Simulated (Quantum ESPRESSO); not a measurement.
# TaC (Fm-3m): zone-centre phonons, part 2 of 2

Aim: the zone-centre modes of TaC (Fm-3m).

Quantum ESPRESSO 7.5; DFT LDA, scalar-relativistic, plane waves, PseudoDojo norm-conserving pseudopotentials.

So far. Step 2 (A first look): No gap opens on this mesh, so smearing is kept; the start stands at -9.2 GPa. Step 4 (Ground state): The cell stands at -0.052 GPa, close enough for phonons. The relaxed cell has a = 4.406 Å (conventional setting).

The database entry behind the starting cell differs from later determinations by our own check (0.1 to 0.3 % short, probably kX units), so it need not match the best structure at ambient conditions.

## (5) Zone-centre response

At q = 0 one unit cell holds all displacements; symmetry groups them into irreducible representations that are solved one by one. With smeared occupations no response to a homogeneous field can be asked.

Contents of ph.in:

```
phonons
 &inputph
    prefix='x',
    outdir='./tmp',
    fildyn='g.dyn',
    tr2_ph=1.0d-18,
    alpha_mix(1)=0.4,
    nmix_ph=8,
 /
0.000000000000 0.000000000000 0.000000000000
```

The run is started by

```bash
> OMP_NUM_THREADS=1 mpirun -n 4 ph.x -nk 4 -in ph.in > ph.out
```

What it wrote:

```text
[banners, grids, parts of the stress and lines that vanish by symmetry left out]
[banner, memory and clock lines left out]
Program PHONON v.7.5

     ./tmp/x.save/

     IMPORTANT: XC functional enforced from input :
     Exchange-correlation= PW
                           (   1   4   0   0   0   0   0)
     Any further DFT definition will be discarded
     Please, verify this is what you really want

     G-vector sticks info

     Reading collected, re-writing distributed wavefunctions in ./tmp/

     Number and degeneracy of irreps per q-point
       N         xq(1)         xq(2)         xq(3)   N irreps
       1   0.000000000   0.000000000   0.000000000       2
        3   3

     Calculation of q =    0.0000000   0.0000000   0.0000000

Possibly too few bands at point    1   0.00000   0.00000   0.00000

     phonons

     bravais-lattice index     =            0
     lattice parameter (alat)  =       5.8880  a.u.
     unit-cell volume          =     144.3372 (a.u.)^3
     number of atoms/cell      =            2
     number of atomic types    =            2
     kinetic-energy cut-off    =      82.0000  Ry
     charge density cut-off    =     328.0000  Ry
     convergence threshold     =      1.0E-18
     beta                      =       0.4000
     number of iterations used =            8
     Exchange-correlation= PW
                           (   1   4   0   0   0   0   0)

     celldm(1)=    5.88795  celldm(2)=    0.00000  celldm(3)=    0.00000
     celldm(4)=    0.00000  celldm(5)=    0.00000  celldm(6)=    0.00000

     crystal axes: (cart. coord. in units of alat)
               a(1) = (  0.0000  0.7071  0.7071 )
               a(2) = (  0.7071  0.0000  0.7071 )
               a(3) = (  0.7071  0.7071  0.0000 )

     reciprocal axes: (cart. coord. in units 2 pi/alat)
               b(1) = ( -0.7071  0.7071  0.7071 )
               b(2) = (  0.7071 -0.7071  0.7071 )
               b(3) = (  0.7071  0.7071 -0.7071 )

     Atoms inside the unit cell:

     Cartesian axes

     site n.  atom      mass           positions (alat units)
        1  Ta    180.9479   tau(    1) = (    0.00000    0.00000    0.00000  )
        2  C      12.0110   tau(    2) = (    0.70711    0.70711    0.70711  )

     Computing dynamical matrix for
                    q = (   0.0000000   0.0000000   0.0000000 )

     49 Sym.Ops. (with q -> -q+G )

     G cutoff =  288.0335  (  14361 G-vectors)     FFT grid: ( 36, 36, 36)

     number of k points=   104  Marzari-Vanderbilt smearing, width (Ry)=  0.0200

     PseudoPot. # 1 for Ta read from file:
     ./pseudo/Ta.upf
     Pseudo is Norm-conserving + core correction, Zval = 13.0
     Using radial grid of 1432 points,  8 beta functions with:
                l(1) =   0
                l(2) =   0
                l(3) =   1
                l(4) =   1
                l(5) =   2
                l(6) =   2
                l(7) =   3
                l(8) =   3

     PseudoPot. # 2 for C  read from file:
     ./pseudo/C.upf
     Pseudo is Norm-conserving + core correction, Zval =  4.0
     Using radial grid of 1234 points,  4 beta functions with:
                l(1) =   0
                l(2) =   0
                l(3) =   1
                l(4) =   1

     Mode symmetry, O_h (m-3m)  point group:

     Atomic displacements:
     There are    2 irreducible representations

     Representation     1      3 modes -  To be done

     Representation     2      3 modes -  To be done

     Alpha used in Ewald sum =   2.8000

     Representation #   1 modes #   1   2   3

     Self-consistent Calculation
      iter #   1   av.it.:   6.1
      thresh= 1.000E-02 alpha_mix =  0.400 |ddv_scf|^2 =  2.306E-07
      iter #   2   av.it.:  11.2
      thresh= 4.802E-05 alpha_mix =  0.400 |ddv_scf|^2 =  2.651E-08
      iter #   3   av.it.:  11.6
      thresh= 1.628E-05 alpha_mix =  0.400 |ddv_scf|^2 =  4.165E-10
      iter #   4   av.it.:  12.0
      thresh= 2.041E-06 alpha_mix =  0.400 |ddv_scf|^2 =  1.673E-11
      iter #   5   av.it.:  12.1
      thresh= 4.090E-07 alpha_mix =  0.400 |ddv_scf|^2 =  1.976E-13
      iter #   6   av.it.:  11.8
      thresh= 4.445E-08 alpha_mix =  0.400 |ddv_scf|^2 =  2.721E-14
      iter #   7   av.it.:  12.2
      thresh= 1.649E-08 alpha_mix =  0.400 |ddv_scf|^2 =  3.696E-17
      iter #   8   av.it.:  11.9
      thresh= 6.080E-10 alpha_mix =  0.400 |ddv_scf|^2 =  4.715E-18
      iter #   9   av.it.:  12.1
      thresh= 2.171E-10 alpha_mix =  0.400 |ddv_scf|^2 =  2.601E-20

     End of self-consistent calculation

     Convergence has been achieved

     Representation #   2 modes #   4   5   6

     Self-consistent Calculation
      iter #   1   av.it.:   7.8
      thresh= 1.000E-02 alpha_mix =  0.400 |ddv_scf|^2 =  2.091E-06
      iter #   2   av.it.:  11.5
      thresh= 1.446E-04 alpha_mix =  0.400 |ddv_scf|^2 =  1.926E-07
      iter #   3   av.it.:  11.9
      thresh= 4.388E-05 alpha_mix =  0.400 |ddv_scf|^2 =  2.359E-09
      iter #   4   av.it.:  12.6
      thresh= 4.857E-06 alpha_mix =  0.400 |ddv_scf|^2 =  2.757E-11
      iter #   5   av.it.:  12.5
      thresh= 5.251E-07 alpha_mix =  0.400 |ddv_scf|^2 =  1.402E-12
      iter #   6   av.it.:  12.5
      thresh= 1.184E-07 alpha_mix =  0.400 |ddv_scf|^2 =  1.178E-13
      iter #   7   av.it.:  12.4
      thresh= 3.433E-08 alpha_mix =  0.400 |ddv_scf|^2 =  1.147E-16
      iter #   8   av.it.:  11.8
      thresh= 1.071E-09 alpha_mix =  0.400 |ddv_scf|^2 =  3.073E-17
      iter #   9   av.it.:  12.4
      thresh= 5.544E-10 alpha_mix =  0.400 |ddv_scf|^2 =  8.003E-20

     End of self-consistent calculation

     Convergence has been achieved

     Number of q in the star =    1
     List of q in the star:
          1   0.000000000   0.000000000   0.000000000

     Diagonalizing the dynamical matrix

     q = (    0.000000000   0.000000000   0.000000000 )

 **************************************************************************
     freq (    1) =      -0.004941 [THz] =      -0.164820 [cm-1]
     freq (    2) =      -0.004941 [THz] =      -0.164820 [cm-1]
     freq (    3) =      -0.004941 [THz] =      -0.164820 [cm-1]
     freq (    4) =      17.196413 [THz] =     573.610609 [cm-1]
     freq (    5) =      17.196413 [THz] =     573.610609 [cm-1]
     freq (    6) =      17.196413 [THz] =     573.610609 [cm-1]
 **************************************************************************

     Mode symmetry, O_h (m-3m)  point group:

     freq (   1-   3) =         -0.2  [cm-1]   --> T_1u G_15  G_4- I
     freq (   4-   6) =        573.6  [cm-1]   --> T_1u G_15  G_4- I
```

Elapsed: 7 min, on 4 MPI ranks of Intel Xeon at 2.50GHz (Skylake/Cascade Lake), shared host; 22 min of CPU time.

This step gave:

- largest acoustic frequency at the zone centre before the sum rule: -0.16 cm⁻¹
- highest optical zone-centre mode (no LO-TO term): 573.6 cm⁻¹
- lowest optical zone-centre mode: 573.6 cm⁻¹

The acoustic modes at Γ come out as far as 0.2 cm⁻¹ from zero, where they should vanish, a small numerical error.

## (6) Zone-centre analysis

A rigid shift of the crystal must cost nothing, but grids and finite bases break this; the acoustic sum rule is imposed before the matrix is diagonalised again.

Contents of dynmat.in:

```
 &input
    fildyn='g.dyn',
    asr='simple',
    fileig='dynmat.eig',
 /
```

The run is started by

```bash
> dynmat.x -in dynmat.in > dynmat.out
```

What it wrote:

```text
[banner, memory and clock lines left out]
Program DYNMAT v.7.5

     Reading Dynamical Matrix from file g.dyn
     ...Force constants read
     ...epsilon and Z* not read (not found on file)
     A direction for q was not specified:TO-LO splitting will be absent

     Polarizability (A^3 units)
     multiply by 1.000000 for Clausius-Mossotti correction
         0.000000    0.000000    0.000000
         0.000000    0.000000    0.000000
         0.000000    0.000000    0.000000

     IR activities are in (D/A)^2/amu units

# mode   [cm-1]    [THz]      IR
    1     -0.00   -0.0000    0.0000
    2     -0.00   -0.0000    0.0000
    3      0.00    0.0000    0.0000
    4    573.61   17.1965    0.0000
    5    573.61   17.1965    0.0000
    6    573.61   17.1965    0.0000
```

Wall time 0.99 s (1 thread).

Unit eigenvectors of the mass-weighted matrix after the sum rule; no LO-TO term. The modes at Γ (shares of kinetic energy by element, %):

```
mode  frequency (cm⁻¹)  symmetry  Ta %  C %
   1               0.0  acoustic    94    6
   2               0.0  acoustic    94    6
   3               0.0  acoustic    94    6
   4             573.6       T1u     6   94
   5             573.6       T1u     6   94
   6             573.6       T1u     6   94
```

Displacements in mode 5 (573.6 cm⁻¹), the largest set to 1:
```
Ta1  0.00  0.00 -0.07
C2   0.00  0.00  1.00
```

The rule moves no optical mode by more than 0.1 cm⁻¹.

## (7) Summary of results

- space group after relaxation: Fm-3m
- volume per atom: 10.7 Å³
- highest optical zone-centre mode (no LO-TO term): 573.6 cm⁻¹
- imaginary optical modes at the zone centre (no q mesh in this session): none

What this shows: At the LDA level the optical modes of TaC (Fm-3m) at the zone centre lie at 574 cm⁻¹. Left out of this account: PBE with PseudoDojo NC, since it is gradient-corrected and no frozen-mode check or second program bears its response out; PBEsol with PseudoDojo NC, since it is gradient-corrected and no frozen-mode check or second program bears its response out. What is said of the levels holds for those shown. These are harmonic frequencies at zero temperature: anharmonic shifts and linewidths and thermal expansion are left out. Spin-orbit coupling is left out, which can matter for the heavy elements here. In a metal the frequencies hang on the k mesh and the smearing, most of all near Kohn anomalies. The runs are without spin polarisation, although the cell has an odd electron count or an open d or f shell, so a magnetic state was not tested.

[Host names and launcher messages were left out of these logs when they were recorded.]

[Logs are printed without paths, hosts, clocks, repeated set-up lines and the standing remarks that a program may print on its own settings, such as how far it seeks lower states.]

[Hosts, paths, dates, database ids (printed as entryN), source tags and the programs' standing remarks are cut or masked in the printed files.]
